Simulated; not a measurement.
# Angle-resolved view of trilayer GeSe

Aim: the bands that angle-resolved photoemission would see on trilayer GeSe, and the vacuum level.

Main program and level: unnamed code; DFT, PBEsol, plane-wave PAW, default files, scalar-relativistic, in the first sound run; inputs show where later runs differ.

The database entry behind the starting cell differs from later determinations by our own check (about 0.3 % short), so it need not match the best structure at ambient conditions.

## (1) Set-up

The structure is orthorhombic, space group Pnma (No. 62). Conventional cell: a = 10.790 Å, b = 3.820 Å, c = 4.380 Å, α = 90.00°, β = 90.00°, γ = 90.00°. Se has 3 Ge at 2.54 to 2.58 Å nearest. Nearest to Ge lie 3 Se at 2.54 to 2.58 Å. Farther neighbours and most contacts between anions are not listed.

As a file:

```cif
data_structure
_symmetry_space_group_name_H-M 'Pnma'
_symmetry_Int_Tables_number 62
_cell_length_a 10.7900
_cell_length_b 3.8200
_cell_length_c 4.3800
_cell_angle_alpha 90.000
_cell_angle_beta 90.000
_cell_angle_gamma 90.000
_cell_volume 180.53
loop_
_atom_site_label
_atom_site_type_symbol
_atom_site_symmetry_multiplicity
_atom_site_Wyckoff_symbol
_atom_site_fract_x
_atom_site_fract_y
_atom_site_fract_z
_atom_site_occupancy
Se1 Se 4 c 0.14800 0.25000 0.50300 1
Ge1 Ge 4 c 0.87900 0.25000 0.10600 1
```

## (2) The crystal that the slab is cut from

The crystal itself, as given and without relaxation, is the reference for what the surface changes.

The input, input.yaml:

```yaml
crystal:
  lattice:
    - [10.79, 0.0, 0.0]
    - [0.0, 3.82, 0.0]
    - [0.0, 0.0, 4.38]
  atoms:
    - { symbol: Se, position: [0.148, 0.25, 0.503] }
    - { symbol: Se, position: [0.648, 0.25, 0.997] }
    - { symbol: Se, position: [0.352, 0.75, 0.003] }
    - { symbol: Se, position: [0.852, 0.75, 0.497] }
    - { symbol: Ge, position: [0.879, 0.25, 0.106] }
    - { symbol: Ge, position: [0.379, 0.25, 0.394] }
    - { symbol: Ge, position: [0.621, 0.75, 0.606] }
    - { symbol: Ge, position: [0.121, 0.75, 0.894] }
kpoints:
  mp_grid: { grid: [4, 8, 6] }
scf:
  occupations: { method: fermi_dirac, width: 0.02 }
  n_extra_bands: 12
hamiltonian:
  xc: pbesol
  pseudopotentials: { kind: paw }
output:
  forces: true
  stress: true
  efg: { contact_densities: true }
  dos:
    projected: true
    de: 0.05
    e_range: [-30, 12]
    nscf_kmesh: { grid: [4, 10, 10] }
```

On the command line:

```sh
$ dft run input.yaml --threads 4 --pin off --max-ram 12288MiB --backend cpu --events-out ev --progress --plain --runs-dir out
```

Numbers of over 12 decimals in the logs are rounded to 6 here.

Output:

```text
scf.n_extra_bands = 12 over 60 filled bands (N_el = 120.0): the run solves 72 bands
Engine: dft, aarch64-unknown-linux-gnu
Pseudopotentials: kind: paw
Pseudopotential: Se, paw, valence charge 16, recommended cutoff 420 eV (normal), Se.paw
Pseudopotential: Ge, paw, valence charge 14, recommended cutoff 420 eV (normal), Ge.paw
Functional definition: PBEsol
  exchange = pbesol_x
  correlation = pbesol_c
Crystal: 8 atoms, lattice volume = 180.534 Å³
Basis set: ecut = 420 eV, 3547 PW (Γ), exchange–correlation on 150×54×60 points (8 copies of the dense FFT grid, shifted against one another)
Bands: 72, of which v1, the nominal top of the filled ones, is band 60 counted from 1 (59 counted from 0)
Symmetry: 8 space group operations
Space group: Pnma (ITA 62), of the structure as read, at distance tolerance 5.7e-5 Å
k-points: 60 of 192
Non-local potential: Se, projectors of the file, l = 0: 2, l = 1: 2, l = 2: 3, l = 3: 1
Non-local potential: Ge, projectors of the file, l = 0: 2, l = 1: 2, l = 2: 3, l = 3: 1
PAW form: soft (Blöchl's): semilocal exchange-correlation on the pseudo side does not see the compensation charge
PAW frozen core: Se, regenerated for the run's functional, and the local potential with it (the file was generated under x = pbe(κ = 0.804, μ = 0.219515), c = pbe(β = 0.066725))
PAW frozen core: Ge, regenerated for the run's functional, and the local potential with it (the file was generated under x = pbe(κ = 0.804, μ = 0.219515), c = pbe(β = 0.066725))
PAW one-centre angular grid: Se, 590 points (default); XC on 64 Gauss nodes
PAW one-centre angular grid: Ge, 590 points (default); XC on 64 Gauss nodes
Initial density: superposition of atomic densities (neutral atoms: chi_scale 0, normalization atom), corrected by the library's trained network
Initial wavefunctions: pseudopotential atomic-orbital guess
Functional: x = pbesol(κ = 0.804, μ = 0.123457), c = pbesol(β = 0.046)
SCF iter   1: F=—  HF=-38712.661572 eV  |F-HF|=—  |Δ(HF+E_count)|=         —  Δρ=2.64e-3  dr2=1.96e-2  ethr=1.77e-3  ⟨swp⟩=6.2  Hψ=14931  notcnv=0  defer=4
preconditioner: auto → Resta (q_TF=auto, 2.549 Å⁻¹)  ε∞=2.8  [insulator: Δε(μ)=0.554 eV  Ē_g=18.645 eV  σ=0.020 eV  W_gap=1.00  n_scr=56 (ndim 8)  ℏωp=24.7 eV  f_vac=0.000  D(μ)=0.00/eV (n_scr^D=0)  ε∞_Penn≈2.8]
SCF iter   2: F=—  HF=-38712.654482 eV  |F-HF|=—  |Δ(HF+E_count)|=   7.09e-3  Δρ=1.35e-3  dr2=5.13e-3  ethr=1.63e-5  ⟨swp⟩=2.4  Hψ=7749  notcnv=0  defer=329
SCF iter   3: F=—  HF=-38712.653751 eV  |F-HF|=—  |Δ(HF+E_count)|=   7.30e-4  Δρ=4.62e-4  dr2=4.51e-4  ethr=4.27e-6  ⟨swp⟩=2.0  Hψ=5203  notcnv=0  defer=329
SCF iter   4: F=—  HF=-38712.653686 eV  |F-HF|=—  |Δ(HF+E_count)|=   6.54e-5  Δρ=1.14e-4  dr2=2.15e-5  ethr=3.76e-7  ⟨swp⟩=2.0  Hψ=6391  notcnv=0  defer=329
SCF iter   5: F=—  HF=-38712.653680 eV  |F-HF|=—  |Δ(HF+E_count)|=   5.87e-6  Δρ=3.57e-5  dr2=1.53e-6  ethr=1.79e-8  ⟨swp⟩=2.0  Hψ=7463  notcnv=0  defer=329
SCF iter   6: F=-38712.653681 eV  HF=-38712.653681 eV  |F-HF|=5.94e-8  |Δ(HF+E_count)|=   1.05e-6  Δρ=8.17e-6  dr2=9.23e-8  ethr=8.33e-11  ⟨swp⟩=6.1  Hψ=18859  notcnv=0
SCF 1 converged in 6 iterations: F = -38712.653681 eV  dr2 = 9.23e-8
  greatest PAW one-centre occupation: 1.000 electrons in one spin orbital (limit 2), on the Se atom at site 3 (counted from 0), in its partial waves of l = 2
NSCF: frozen V_eff on 108 k-points
SCF converged after 6 iterations
Free energy (F): -38712.653681 eV
Harris-Foulkes:  -38712.653681 eV  (|F-HF|=5.94e-8)
Internal energy: -38712.653681 eV  (E = F + TS)
E sigma→0 (E₀):  -38712.653681 eV
Fermi energy:    9.062405 eV
--- Per-component energies (eV) ---
  E_band       = -2068.582391
  E_kinetic    = 913.033685
  E_local      = -18650.776862  (includes V_loc(G=0)·N_el)
  E_nonlocal   = -706.165576
  E_hartree    = 8686.354919
  E_xc         = -712.612049
  E_vxc        = -649.767021  (∫ρ·V_xc dr)
  E_paw        = -15369.281808  (= ΣΔE_a)
  E_vpaw       = -347.611606  (= ΣTr[D̂ρ^β])
  E_aug_tail   = -0.001235  (compensation charges beyond the density's cutoff)
  E_ewald      = -12880.910302
  E_core_change = 7.705547  (= ΣΔE_core)
  E_smearing   = -0.000000  (= −TS)
  E_closure    = 0.000000  (closes the sum)
  Σ components = -38712.653681   (vs F -38712.653681, Δ=0.00e0)
--- Forces (eV/Å), atoms counted from 1 ---
  atom   1  Se    -0.20141569    -0.00000000     0.01071376
  atom   2  Se    -0.20141569     0.00000000    -0.01071376
  atom   3  Se     0.20141569    -0.00000000     0.01071376
  atom   4  Se     0.20141569     0.00000000    -0.01071376
  atom   5  Ge     0.13221948    -0.00000000     0.01838542
  atom   6  Ge     0.13221948     0.00000000    -0.01838542
  atom   7  Ge    -0.13221948    -0.00000000     0.01838542
  atom   8  Ge    -0.13221948     0.00000000    -0.01838542
  max |Σ_I F_I| component: 3.47e-18 eV/Å
--- Stress (GPa, compression-positive) ---
        0.470175       0.000000       0.000000
        0.000000      -0.110220      -0.000000
        0.000000      -0.000000      -0.720653
  P = ⅓ Tr σ = -0.1202 GPa (-1.202 kbar)
--- PAW observables at the nuclei: V_zz in 10²¹ V/m², potentials from the cell's mean, atoms counted from 1 ---
  atom   1  Se V_zz =    -8.868596   η = 0.1372   by run symmetry: allowed
            electrostatic potential = -4710.428758 V   contact ρ = 262404.976656 e/Å³
  atom   2  Se V_zz =    -8.868596   η = 0.1372   by run symmetry: allowed
            electrostatic potential = -4710.428758 V   contact ρ = 262404.976656 e/Å³
  atom   3  Se V_zz =    -8.868596   η = 0.1372   by run symmetry: allowed
            electrostatic potential = -4710.428758 V   contact ρ = 262404.976656 e/Å³
  atom   4  Se V_zz =    -8.868596   η = 0.1372   by run symmetry: allowed
            electrostatic potential = -4710.428758 V   contact ρ = 262404.976656 e/Å³
  atom   5  Ge V_zz =    -6.515162   η = 0.1479   by run symmetry: allowed
            electrostatic potential = -4321.417401 V   contact ρ = 209893.183166 e/Å³
  atom   6  Ge V_zz =    -6.515162   η = 0.1479   by run symmetry: allowed
            electrostatic potential = -4321.417401 V   contact ρ = 209893.183166 e/Å³
  atom   7  Ge V_zz =    -6.515162   η = 0.1479   by run symmetry: allowed
            electrostatic potential = -4321.417401 V   contact ρ = 209893.183166 e/Å³
  atom   8  Ge V_zz =    -6.515162   η = 0.1479   by run symmetry: allowed
            electrostatic potential = -4321.417401 V   contact ρ = 209893.183166 e/Å³
--- Band table (eV; the first three rows and the last of 60) ---
  k-point 0: bands = [... 56 lower, 7.4306, 7.6468, 7.9253, 8.6627, 9.3459, 11.3397, 11.4199, 11.4720, ... 8 higher]
  k-point 1: bands = [... 56 lower, 7.4240, 7.4478, 8.1120, 8.5768, 9.4889, 10.7951, 11.3496, 11.4526, ... 8 higher]
  k-point 2: bands = [... 56 lower, 7.2756, 8.2106, 8.2534, 8.7649, 9.7991, 10.1148, 10.3123, 10.8093, ... 8 higher]
  k-point 59: bands = [... 56 lower, 7.2543, 7.2543, 7.2543, 7.2543, 11.2563, 11.2563, 11.2563, 11.2563, ... 8 higher]
```

Run time: 34 s. Hardware: 4 threads of Arm Neoverse V1, shared host; peak memory 1 GiB; 2.2 min of CPU time.

In the SCF lines HF is the Harris–Foulkes energy and dr2 the Hartree energy of the density residual, in eV; the loop may stop once dr2 is under the threshold and the program's other checks hold. Hψ counts applications of the Hamiltonian.

This step gave:

```
free energy                                    : -38712.6537 eV
Fermi energy                                   : 9.062 eV
symmetry operations                            : 8
pressure                                       : -0.1202 GPa
gap on the k-mesh                              : 0.5810 eV
zero of energy                                 : valence-band maximum
share of occupied states in no projected shell : 0.0032 of the occupied states in the window
```

The DOS has structure finer than the step of the table below, so its rows give means over 1 eV, whole bins alone (the curve runs from -26.0 to 3.56 eV). Peaks (eV: height): total -24.5: 400; Se 4p -3.4: 3.42, -2.6: 3.88, -2.1: 4.69, -1.3: 4.06; Ge 4p -3.4: 1.73, -2.1: 1.74, -1.3: 1.64, 3.3: 4.26; Ge 4s -14.2: 0.409, -8.1: 3.12, -7.7: 2.72, -0.7: 0.950; Se 4s -12.8: 9.86.

DOS against E, zero at the valence-band maximum; means over each step; values in states/eV/cell:

```csv
E (eV),total,Se 4p,Ge 4p,Ge 4s,Se 4s,Ge 3d
-25,27.1,0.00793,0.00141,1.3e-4,0.00492,27.1
-24,12.9,0.00378,6.7e-4,6.2e-5,0.00235,12.9
-23,0,0,0,0,0,0
-22,0,0,0,0,0,0
-21,0,0,0,0,0,0
-20,0,0,0,0,0,0
-19,0,0,0,0,0,0
-18,0,0,0,0,0,0
-17,0,0,0,0,0,0
-16,0,0,0,0,0,0
-15,0.102,0.00159,0.00774,0.0249,0.0676,0
-14,2.41,0.0675,0.378,0.350,1.61,9.3e-4
-13,5.46,0.0704,0.703,0.271,4.40,0.00663
-12,0.0318,9.8e-5,0.00246,7.2e-4,0.0284,0
-11,0,0,0,0,0,0
-10,0,0,0,0,0,0
-9,1.70,0.494,0.0744,1.05,0.0772,0
-8,4.25,1.16,0.196,2.59,0.284,7.4e-4
-7,1.48,0.391,0.0726,0.783,0.230,0
-6,0.574,0.118,0.0410,0.300,0.113,0
-5,2.66,1.50,0.984,0.119,0.0473,9.5e-4
-4,4.53,2.74,1.52,0.165,0.0774,0.00209
-3,5.18,3.29,1.54,0.223,0.0882,0.00253
-2,5.73,3.77,1.42,0.398,0.0690,0.00258
-1,5.08,2.98,1.14,0.821,0.0596,0.00132
0,0.821,0.527,0.121,0.153,0.00642,0
1,1.62,0.329,0.966,0.129,0.124,0
2,4.80,1.10,2.95,0.203,0.268,7.2e-4
3,6.03,1.59,3.56,0.156,0.158,7.7e-4
```

Simulated valence spectra by photon energy, shown to 13 eV, since a deeper line would dwarf them at some energies; the 100 % can be that line's tail at the edge; this run's widths, added to any smearing of the DOS itself: Gaussian 0.1 eV, Lorentzian 0.1 eV plus 0.05 an eV of depth. The intensity by binding energy, zero at the valence-band maximum; values in % of the maximum within 13 eV:

```
binding energy (eV)  21.2 eV  150 eV  1486.7 eV  5950 eV
                 -1     1.39    6.24       2.34     1.11
                  0     6.92    11.0       8.37     4.77
                  1     71.2    63.2       79.2     48.0
                  2     98.2    75.0       95.3     52.3
                  3     78.9    62.5       77.2     41.8
                  4     68.7    56.4       67.8     36.4
                  5     40.4    38.8       42.5     23.4
                  6     7.17    22.2       18.1     14.2
                  7     10.8    34.2       32.3     27.4
                  8     22.6    61.1       66.2     57.0
                  9     10.2    35.2       30.2     25.0
                 10     1.59    20.2       8.30     5.82
                 11    0.731    23.0       9.03     6.64
                 12        -    35.9       22.1     20.0
```

Maxima picked by a test of local sharpness, so broad peaks and shoulders can be missing; peaks within 0.45 eV of a curve's cut are left out. Valence peaks, by row:

```
photon energy (eV)  binding energy (eV)  height (% of the maximum within 13 eV)  main shell  its share (%)
              21.2                 8.21                                   23.24       Se 4p          93.95
              21.2                 3.41                                   79.76       Se 4p           84.8
              21.2                 2.71                                   86.85       Se 4p          86.59
              21.2                 2.11                                     100       Se 4p          88.18
              21.2                 1.36                                   88.73       Se 4p          87.41
               150                24.51                                    7428       Ge 3d            100
               150                12.96                                     100       Se 4s          65.61
               150                 8.26                                   62.94       Ge 4s          50.27
               150                 3.41                                   63.62       Se 4p          61.19
               150                 2.71                                   67.55       Se 4p          64.08
               150                 2.11                                    76.2       Se 4p          66.61
               150                 1.31                                   74.39       Se 4p          59.59
              1487                24.51                                    1054       Ge 3d          99.96
              1487                12.96                                     100       Se 4s          85.69
              1487                 8.21                                   68.16       Ge 4s           59.2
              1487                 3.41                                   78.24       Se 4p          71.05
              1487                 2.71                                   84.36       Se 4p          73.28
              1487                 2.11                                   96.85       Se 4p          74.84
              1487                 1.31                                   94.49       Se 4p             67
              5950                24.51                                   109.1       Ge 3d          99.63
              5950                12.96                                     100       Se 4s          92.19
              5950                 8.21                                   58.71       Ge 4s           71.1
              5950                 3.41                                   42.31       Se 4p          66.81
              5950                 2.71                                   45.75       Se 4p           68.7
              5950                 2.11                                   52.97       Se 4p          69.58
              5950                 1.76                                   52.19       Se 4p          66.17
              5950                 1.31                                   55.89       Se 4p          57.59
```

Recipe: projected DOS times atomic cross section and asymmetry factor (unpolarised light, 45° from the beam), occupied states only, Fermi edge at 20 K, a Lorentzian width of 0.1 eV growing by 0.05 eV per eV of binding energy, and a resolution of 0.1 eV. Curves are cut 10 eV under the photon energy, above any shell that the free atom's threshold puts out of reach, or at the lower edge of the window: 11.2 eV at 21.2 eV, 26.1 eV at 150 eV, 26.1 eV at 1486.7 eV and 26.1 eV at 5950 eV. Matrix elements of the solid and inelastic losses aren't modelled, nor non-dipole terms, which matter above 3 keV.

Share of each shell in the spectrum's area (%), by photon energy:

```
shell  21.2 eV  150 eV  1486.7 eV  5950 eV
Se 4s      0.0     0.9        6.7     27.0
Se 4p     87.0     1.4       11.0     21.0
Ge 4s      0.0     0.7        4.7     18.2
Ge 4p     12.9     0.4        2.8      4.8
Ge 3d      0.0    96.6       74.8     29.0
```

(Part 1 of 4 ends here.)

[Logs are printed without paths, hosts, clocks, repeated set-up lines and the standing remarks that a program may print on its own settings, such as how far it seeks lower states.]

[Hosts, paths, dates, database ids (printed as entryN), source tags and the programs' standing remarks are cut or masked in the printed files.]

[Maps of the electrostatic potential energy from the program leave out the sawtooth potential of an applied field or a dipole correction, so their vacuum need not be flat; work functions include it.]
